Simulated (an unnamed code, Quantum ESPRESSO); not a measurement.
# KTaO3 (Pm-3m): third-order response, part 2 of 3

Wanted: vibrational spectra of KTaO3 (Pm-3m) from linear and non-linear response.

Quantum ESPRESSO 8.0 development, patched; DFT LDA, scalar-relativistic, plane waves, PseudoDojo norm-conserving pseudopotentials.

So far. Step 2 (A probe with smearing): A gap of 2.1 eV opens on this mesh, so the crystal is taken as an insulator; the start stands at -7.6 GPa. Step 4 (Ground state): The cell stands at -0.019 GPa, close enough for phonons. The relaxed cell has a = 3.939 Å (conventional setting).

## (5) Linear response at Γ

At q = 0 one unit cell holds all displacements; symmetry groups them into irreducible representations that are solved one by one. The response to a field gives ε∞ and the Born charges, which polar modes need. Third-order response adds the Raman tensors.

ph.in

```
phonons
&inputph
   prefix = 'x'
   outdir = './tmp'
   fildyn = 'g.dyn'
   tr2_ph = 1.0d-18
   epsil = .true.
   lraman = .true.
   elop = .true.
/
0.000000000000 0.000000000000 0.000000000000
```

The run is started by

```
OMP_NUM_THREADS=1 mpirun -n 8 ph.x -nk 8 -in ph.in > ph.out
```

What it wrote:

```text
[banners, grids, parts of the stress and lines that vanish by symmetry left out]
[banner, memory and clock lines left out]
Program PHONON v.8.0dev

[...]
(   1q-points):
[...]
Exchange-correlation= PW
                           (   1   4   0   0   0   0   0)
[...]
kinetic-energy cut-off    =      84.0000  Ry
     charge density cut-off    =     336.0000  Ry
     convergence threshold     =      1.0E-18
[...]
Exchange-correlation= PW
                           (   1   4   0   0   0   0   0)
[...]
q = (   0.0000000   0.0000000   0.0000000 )
     49 Sym.Ops. (with q -> -q+G )
     G cutoff =  471.4544  (  42931 G-vectors)     FFT grid: ( 45, 45, 45)
     number of k points=    35
[...]
Mode symmetry, O_h (m-3m)  point group:
[...]
Dielectric constant
[...]
End of electric fields calculation
          Dielectric constant in cartesian axis
          (       5.380831279       0.000000000       0.000000000 )
          (       0.000000000       5.380831279       0.000000000 )
          (       0.000000000       0.000000000       5.380831279 )
          Effective charges (d Force / dE) in cartesian axis without acoustic sum rule applied (asr)
           atom    1  K     Mean Z*:        1.15421
      Ex  (        1.15421        0.00000        0.00000 )
      Ey  (        0.00000        1.15421        0.00000 )
      Ez  (        0.00000        0.00000        1.15421 )
           atom    2  Ta    Mean Z*:        8.67318
      Ex  (        8.67318        0.00000        0.00000 )
      Ey  (        0.00000        8.67318        0.00000 )
      Ez  (        0.00000        0.00000        8.67318 )
           atom    3  O     Mean Z*:       -3.27671
      Ex  (       -6.44845        0.00000        0.00000 )
      Ey  (        0.00000       -1.69083        0.00000 )
      Ez  (        0.00000        0.00000       -1.69083 )
           atom    4  O     Mean Z*:       -3.27671
      Ex  (       -1.69083        0.00000        0.00000 )
      Ey  (        0.00000       -6.44845        0.00000 )
      Ez  (        0.00000        0.00000       -1.69083 )
           atom    5  O     Mean Z*:       -3.27671
      Ex  (       -1.69083        0.00000        0.00000 )
      Ey  (        0.00000       -1.69083        0.00000 )
      Ez  (        0.00000        0.00000       -6.44845 )
          Effective charges Sum: Mean:       -0.00273
[...]
Effective charges (d Force / dE) in cartesian axis with asr applied:
           atom    1  K     Mean Z*:        1.15475
[...]
atom    2  Ta    Mean Z*:        8.67373
[...]
atom    3  O     Mean Z*:       -3.27616
[...]
atom    4  O     Mean Z*:       -3.27616
[...]
atom    5  O     Mean Z*:       -3.27616
[...]
Dielectric constant from finite-differences
          (       5.380814293       0.000000000       0.000000000 )
          (       0.000000000       5.380814293       0.000000000 )
          (       0.000000000       0.000000000       5.380814293 )
[...]
(       0.000000000       0.000000000       0.000000000 )
          (       0.000000000       0.000000000      -0.000000000 )
          (       0.000000000      -0.000000000       0.000000000 )
          (       0.000000000       0.000000000      -0.000000000 )
          (       0.000000000       0.000000000       0.000000000 )
          (       0.000000000       0.000000000       0.000000000 )
          (       0.000000000      -0.000000000       0.000000000 )
          (      -0.000000000       0.000000000       0.000000000 )
[...]
(       0.000000000       0.000000000       0.000000000 )
          (       0.000000000       0.000000000       0.000000000 )
          (       0.000000000       0.000000000       0.000000000 )
          (       0.000000000       0.000000000       0.000000000 )
          (       0.000000000       0.000000000       0.000000000 )
[...]
Representation #   1 modes #   1   2   3
[...]
End of self-consistent calculation
     Convergence has been achieved
     Representation #   2 modes #   4   5   6
[...]
End of self-consistent calculation
     Convergence has been achieved
     Representation #   3 modes #   7   8   9
[...]
End of self-consistent calculation
     Convergence has been achieved
     Representation #   4 modes #  10  11  12
[...]
End of self-consistent calculation
     Convergence has been achieved
     Representation #   5 modes #  13  14  15
[...]
End of self-consistent calculation
     Convergence has been achieved
[...]
Dielectric constant in cartesian axis
          (       5.380831279       0.000000000       0.000000000 )
          (       0.000000000       5.380831279       0.000000000 )
          (       0.000000000       0.000000000       5.380831279 )
          Effective charges (d Force / dE) in cartesian axis without acoustic sum rule applied (asr)
           atom    1  K     Mean Z*:        1.15421
      Ex  (        1.15421        0.00000        0.00000 )
      Ey  (        0.00000        1.15421        0.00000 )
      Ez  (        0.00000        0.00000        1.15421 )
           atom    2  Ta    Mean Z*:        8.67318
      Ex  (        8.67318        0.00000        0.00000 )
      Ey  (        0.00000        8.67318        0.00000 )
      Ez  (        0.00000        0.00000        8.67318 )
           atom    3  O     Mean Z*:       -3.27671
      Ex  (       -6.44845        0.00000        0.00000 )
      Ey  (        0.00000       -1.69083        0.00000 )
      Ez  (        0.00000        0.00000       -1.69083 )
           atom    4  O     Mean Z*:       -3.27671
      Ex  (       -1.69083        0.00000        0.00000 )
      Ey  (        0.00000       -6.44845        0.00000 )
      Ez  (        0.00000        0.00000       -1.69083 )
           atom    5  O     Mean Z*:       -3.27671
      Ex  (       -1.69083        0.00000        0.00000 )
      Ey  (        0.00000       -1.69083        0.00000 )
      Ez  (        0.00000        0.00000       -6.44845 )
          Effective charges Sum: Mean:       -0.00273
[...]
Effective charges (d Force / dE) in cartesian axis with asr applied:
           atom    1  K     Mean Z*:        1.15475
[...]
atom    2  Ta    Mean Z*:        8.67373
[...]
atom    3  O     Mean Z*:       -3.27616
[...]
atom    4  O     Mean Z*:       -3.27616
[...]
atom    5  O     Mean Z*:       -3.27616
[...]
q = (    0.000000000   0.000000000   0.000000000 )
[...]
freq (    1) =      -0.031550 [THz] =      -1.052394 [cm-1]
     freq (    2) =      -0.031550 [THz] =      -1.052394 [cm-1]
     freq (    3) =      -0.031550 [THz] =      -1.052394 [cm-1]
     freq (    4) =       2.978558 [THz] =      99.353994 [cm-1]
     freq (    5) =       2.978558 [THz] =      99.353994 [cm-1]
     freq (    6) =       2.978558 [THz] =      99.353994 [cm-1]
     freq (    7) =       5.535014 [THz] =     184.628205 [cm-1]
     freq (    8) =       5.535014 [THz] =     184.628205 [cm-1]
     freq (    9) =       5.535014 [THz] =     184.628205 [cm-1]
     freq (   10) =       7.526359 [THz] =     251.052305 [cm-1]
     freq (   11) =       7.526359 [THz] =     251.052305 [cm-1]
     freq (   12) =       7.526359 [THz] =     251.052305 [cm-1]
     freq (   13) =      16.662080 [THz] =     555.787158 [cm-1]
     freq (   14) =      16.662080 [THz] =     555.787158 [cm-1]
     freq (   15) =      16.662080 [THz] =     555.787158 [cm-1]
[...]
Mode symmetry, O_h (m-3m)  point group:
     freq (   1-   3) =         -1.1  [cm-1]   --> T_1u G_15  G_4- I
     freq (   4-   6) =         99.4  [cm-1]   --> T_1u G_15  G_4- I
     freq (   7-   9) =        184.6  [cm-1]   --> T_1u G_15  G_4- I
     freq (  10-  12) =        251.1  [cm-1]   --> T_2u G_25  G_5-
     freq (  13-  15) =        555.8  [cm-1]   --> T_1u G_15  G_4- I
```

Read from the output:

| Item | Value |
| --- | --- |
| miss of the charge sum rule | 0.002720 e |
| largest acoustic frequency at the zone centre before the sum rule | -1.05 cm⁻¹ |
| highest optical zone-centre mode (no LO-TO term) | 555.8 cm⁻¹ |
| lowest optical zone-centre mode | 99.35 cm⁻¹ |
| mean high-frequency dielectric constant | 5.381 |
| largest Born charge in size (third of the trace) | 8.673 e |

Born charge (rows field, columns displacement), before the sum rule (e), principal values of the symmetric part by kind of site:

```csv
atom,atoms with these values,low,middle,high,mean
K1,1,1.15,1.15,1.15,1.15
Ta2,1,8.67,8.67,8.67,8.67
O3,3,-6.45,-1.69,-1.69,-3.28
```

In full for O3:

```
-6.45  0.00  0.00
 0.00 -1.69  0.00
 0.00  0.00 -1.69
```

High-frequency dielectric tensor:

```
5.38 0.00 0.00
0.00 5.38 0.00
0.00 0.00 5.38
```

The acoustic modes at Γ come out as far as 1.1 cm⁻¹ from zero, where they should vanish, a small numerical error; the Born charges miss their sum rule by 0.0027 e, which is good.

## (6) Zone-centre analysis

A rigid shift of the crystal must cost nothing, but grids and finite bases break this; the acoustic sum rule is imposed before the matrix is diagonalised again. With Born charges the intensities follow, and the static dielectric tensor.

dynmat.in

```
&input
   fildyn = 'g.dyn'
   asr = 'simple'
   fileig = 'dynmat.eig'
   lperm = .true.
/
```

The run is started by

```
dynmat.x -in dynmat.in > dynmat.out
```

What it wrote:

```text
[banner, memory and clock lines left out]
Program DYNMAT v.8.0dev

     Reading Dynamical Matrix from file g.dyn
     ...Force constants read
     ...epsilon and Z* read
     ...Raman cross sections read
     A direction for q was not specified:TO-LO splitting will be absent

     Polarizability (A^3 units)
     multiply by 0.406458 for Clausius-Mossotti correction (not under assume_isolated = 'mt')
        21.298069    0.000000    0.000000
         0.000000   21.298069    0.000000
         0.000000    0.000000   21.298069

     IR activities are in (D/A)^2/amu units

# mode   [cm-1]    [THz]      IR
    1     -0.00   -0.0000    0.0000
    2     -0.00   -0.0000    0.0000
    3      0.00    0.0000    0.0000
    4     99.40    2.9800   44.7401
    5     99.40    2.9800   44.7401
    6     99.40    2.9800   44.7401
    7    184.63    5.5351    5.8750
    8    184.63    5.5351    5.8750
    9    184.63    5.5351    5.8750
   10    251.12    7.5283    0.0000
   11    251.12    7.5283    0.0000
   12    251.12    7.5283    0.0000
   13    555.77   16.6615   27.9574
   14    555.77   16.6615   27.9574
   15    555.77   16.6615   27.9574

Electronic dielectric permittivity tensor (relative, adimensional)
         5.380831    0.000000    0.000000
         0.000000    5.380831    0.000000
         0.000000    0.000000    5.380831

 ... with zone-center polar mode contributions
       172.628973   -0.000000    0.000000
        -0.000000  172.628973   -0.000000
         0.000000   -0.000000  172.628973

[end of the log left out, with the tail of the file of modes that dynmat.x writes under the same name]
```

Numbers from this step:

```
lowest optical zone-centre mode : 99.4 cm⁻¹
mean static dielectric constant : 172.6
```

Unit eigenvectors of the mass-weighted matrix after the sum rule; no LO-TO term. The modes at Γ (shares of kinetic energy by element, %):

```csv
mode,frequency (cm⁻¹),symmetry,K %,Ta %,O %
1,0.0,acoustic,15,68,18
2,0.0,acoustic,15,68,18
3,0.0,acoustic,15,68,18
4,99.4,T1u,4,27,69
5,99.4,T1u,4,27,69
6,99.4,T1u,4,27,69
7,184.6,T1u,81,5,13
8,184.6,T1u,81,5,13
9,184.6,T1u,81,5,13
10,251.1,T2u,0,0,100
11,251.1,T2u,0,0,100
12,251.1,T2u,0,0,100
13,555.8,T1u,0,0,100
14,555.8,T1u,0,0,100
15,555.8,T1u,0,0,100
```

Displacements in mode 4 (99.4 cm⁻¹), the largest set to 1:
```
K1   0.00  0.00 -0.26
Ta2  0.00  0.00  0.30
O3   0.00  0.00 -1.00
O4   0.00  0.00 -1.00
O5   0.00  0.00 -0.81
```

Displacements in mode 8 (184.6 cm⁻¹), the largest set to 1:
```
K1   0.02  0.00  1.00
Ta2  0.00  0.00 -0.12
O3   0.00  0.00 -0.39
O4  -0.01  0.00 -0.39
O5  -0.01  0.00 -0.32
```

Degenerate modes summed, no LO-TO term. Infrared lines, with heights relative to the strongest:

```csv
position (cm⁻¹),lines merged,label,"IR intensity, relative"
99,3,T1u,100
185,3,T1u,13
251,3,T2u,0.0
556,3,T1u,62
```

Static dielectric tensor (ions relaxed, fixed cell):

```
172.6   0.0   0.0
  0.0 172.6   0.0
  0.0   0.0 172.6
```

The rule moves no optical mode by more than 0.1 cm⁻¹.

## (7) Sum rules set otherwise: a sum rule for molecules or wires on a crystal

This rule also removes rotations, which suits wires and not a crystal; it is tried to see the harm.

dynmat.in

```
&input
   fildyn = 'g.dyn'
   asr = 'one-dim'
   fileig = 'dynmat.eig'
   lperm = .true.
/
```

The run is started by

```
dynmat.x -in dynmat.in > dynmat.out
```

What it wrote:

```text
[banner, memory and clock lines left out]
Program DYNMAT v.8.0dev

     Reading Dynamical Matrix from file g.dyn
     ...Force constants read
     ...epsilon and Z* read
     ...Raman cross sections read
asr rotation axis in 1D system=    3
     Acoustic Sum Rule: || Z*(ASR) - Z*(orig)|| =    2.110975E-03
     Acoustic Sum Rule: ||dyn(ASR) - dyn(orig)||=    1.831723E-01
     Message from routine dynmat:
     WARNING: the charges keep any dipole. Ignore the strengths of the modes set to zero; with q typed a rigid rotation may get a frequency
     A direction for q was not specified:TO-LO splitting will be absent

     Polarizability (A^3 units)
     multiply by 0.406458 for Clausius-Mossotti correction (not under assume_isolated = 'mt')
        21.298069    0.000000    0.000000
         0.000000   21.298069    0.000000
         0.000000    0.000000   21.298069

     IR activities are in (D/A)^2/amu units

# mode   [cm-1]    [THz]      IR
    1     -0.00   -0.0000    0.0357
    2      0.00    0.0000    0.0011
    3      0.00    0.0000    0.0159
    4      0.00    0.0000    0.0986
    5     99.39    2.9798   44.7405
    6     99.39    2.9798   44.7405
    7    110.38    3.3092   54.5845
    8    184.63    5.5350    5.8712
    9    184.63    5.5350    5.8712
   10    231.50    6.9402    0.0159
   11    251.05    7.5264    0.0000
   12    251.05    7.5264    0.0000
   13    513.85   15.4048   23.8209
   14    555.78   16.6620   27.9609
   15    555.78   16.6620   27.9609

Electronic dielectric permittivity tensor (relative, adimensional)
         5.380831    0.000000    0.000000
         0.000000    5.380831    0.000000
         0.000000    0.000000    5.380831

 ... with zone-center polar mode contributions
       168.794057    3.860537   -0.000000
         3.860537  168.794057   -0.000000
        -0.000000   -0.000000  172.654594

[end of the log left out, with the tail of the file of modes that dynmat.x writes under the same name]
```

The run ended normally, but on settings that are not sound.

The fault: a sum rule for molecules or wires on a crystal; 1 optical mode is projected out to zero frequency, as if it were a rotation, and the static dielectric tensor is spoilt.

For a crystal the rule has to be 'simple' or 'crystal'.

Zone-centre frequencies as printed; negative means imaginary. Modes:

```csv
mode,frequency (cm⁻¹)
1,0
2,0
3,0
4,0
5,99.39
6,99.39
7,110.4
8,184.6
9,184.6
10,231.5
11,251.1
12,251.1
13,513.9
14,555.8
15,555.8
```

## (8) The LO-TO splitting (1 0 0)

A longitudinal polar mode sets up a macroscopic field that stiffens it; the term hangs on the direction from which q goes to zero.

dynmat.in

```
&input
   fildyn = 'g.dyn'
   asr = 'simple'
   fileig = 'dynmat.eig'
   q(1) = 1.0
   q(2) = 0.0
   q(3) = 0.0
/
```

The run is started by

```
dynmat.x -in dynmat.in > dynmat.out
```

What it wrote:

```text
[banner, memory and clock lines left out]
Program DYNMAT v.8.0dev

     Reading Dynamical Matrix from file g.dyn
     ...Force constants read
     ...epsilon and Z* read
     ...Raman cross sections read

     Polarizability (A^3 units)
     multiply by 0.406458 for Clausius-Mossotti correction (not under assume_isolated = 'mt')
        21.298069    0.000000    0.000000
         0.000000   21.298069    0.000000
         0.000000    0.000000   21.298069

     IR activities are in (D/A)^2/amu units

# mode   [cm-1]    [THz]      IR
    1     -0.00   -0.0000    0.0000
    2     -0.00   -0.0000    0.0000
    3      0.00    0.0000    0.0000
    4     99.40    2.9800   44.7401
    5     99.40    2.9800   44.7401
    6    175.92    5.2738    0.0341
    7    184.63    5.5351    5.8750
    8    184.63    5.5351    5.8750
    9    251.12    7.5283    0.0000
   10    251.12    7.5283    0.0000
   11    251.12    7.5283    0.0000
   12    400.96   12.0204    6.5885
   13    555.77   16.6615   27.9574
   14    555.77   16.6615   27.9574
   15    819.09   24.5558   71.9499

[end of the log left out, with the tail of the file of modes that dynmat.x writes under the same name]
```

Read from the output:

```
highest mode moved by the LO-TO term : 819.1 cm⁻¹
```

Zone-centre frequencies as printed; negative means imaginary. Modes:

```csv
mode,frequency (cm⁻¹)
1,0
2,0
3,0
4,99.4
5,99.4
6,175.9
7,184.6
8,184.6
9,251.1
10,251.1
11,251.1
12,401
13,555.8
14,555.8
15,819.1
```

The field moves 3 modes; the highest of them now lies at 819 cm⁻¹, where the highest that moved away lay at 556.

[end of part 2 of 3]

[Host names and launcher messages were left out of these logs when they were recorded.]

[Logs are printed without paths, hosts, clocks, repeated set-up lines and the standing remarks that a program may print on its own settings, such as how far it seeks lower states.]

[Hosts, paths, dates, database ids (printed as entryN), source tags and the programs' standing remarks are cut or masked in the printed files.]
